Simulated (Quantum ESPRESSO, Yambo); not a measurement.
An input for Yambo 5.3.0 (V2O5 (Pmmn)):

```
HF_and_locXC
gw0
dyson
ppa
em1d
rim_cut
RandQpts= 1000000
RandGvec= 1 RL
EXXRLvcs= 76 Ry
VXCRLvcs= 304 Ry
Chimod= "HARTREE"
% BndsRnXp
 1 | 294 |
%
NGsBlkXp= 10 Ry
% LongDrXp
 1 | 1 | 1 |
%
% GbndRnge
 1 | 294 |
%
DysSolver= "n"
ExtendOut
PPAPntXp= 27.21138 eV
% QPkrange
 9 | 9 | 55 | 58 |
 1 | 1 | 55 | 58 |
 3 | 3 | 55 | 58 |
%
UseNLCC
```

```sh
OMP_NUM_THREADS=2 mpirun -n 8 yambo -F gw7.in -J gw7,gw1_W -C gw7 > gw7.log
```

The stored states that it reads are on a 4×1×4 mesh. Symmetry: Pmmn, No. 59, orthorhombic system. The conventional cell has a = 3.564 Å, b = 11.512 Å, c = 4.368 Å, α = 90.00°, β = 90.00°, γ = 90.00°. Nearest to V lie 5 O at 1.58 to 2.02 Å. Nearest to O lie 1 V at 1.58 Å. Nearest to O lie 3 V at 1.88 to 2.02 Å. Nearest to O lie 2 V at 1.78 Å. Farther neighbours and most contacts between anions are not listed.

**Question.** Estimate wall time and host memory on 8 MPI ranks of Intel Xeon Platinum 8375C at 2.90GHz (Ice Lake), shared host.

It took 2.4 min; on shared hardware allow 72 s to 4.8 min. Peak host memory was 10 GiB.

The screening grows as filled bands × empty bands × pairs of k points, times the square of the screening basis for the matrix.

[Paths, hosts, dates, memory and timing lines, banners, echoed tables and standing remarks are left out of the program output.]

[Logs are printed without paths, hosts, clocks, repeated set-up lines and the standing remarks that a program may print on its own settings, such as how far it seeks lower states.]

[Runs of the session that timed out or met a known fault of the program may be left out.]

[Hosts, paths, dates, database ids (printed as entryN), source tags and the programs' standing remarks are cut or masked in the printed files.]

[This study's Quantum ESPRESSO runs used version 7.5.]
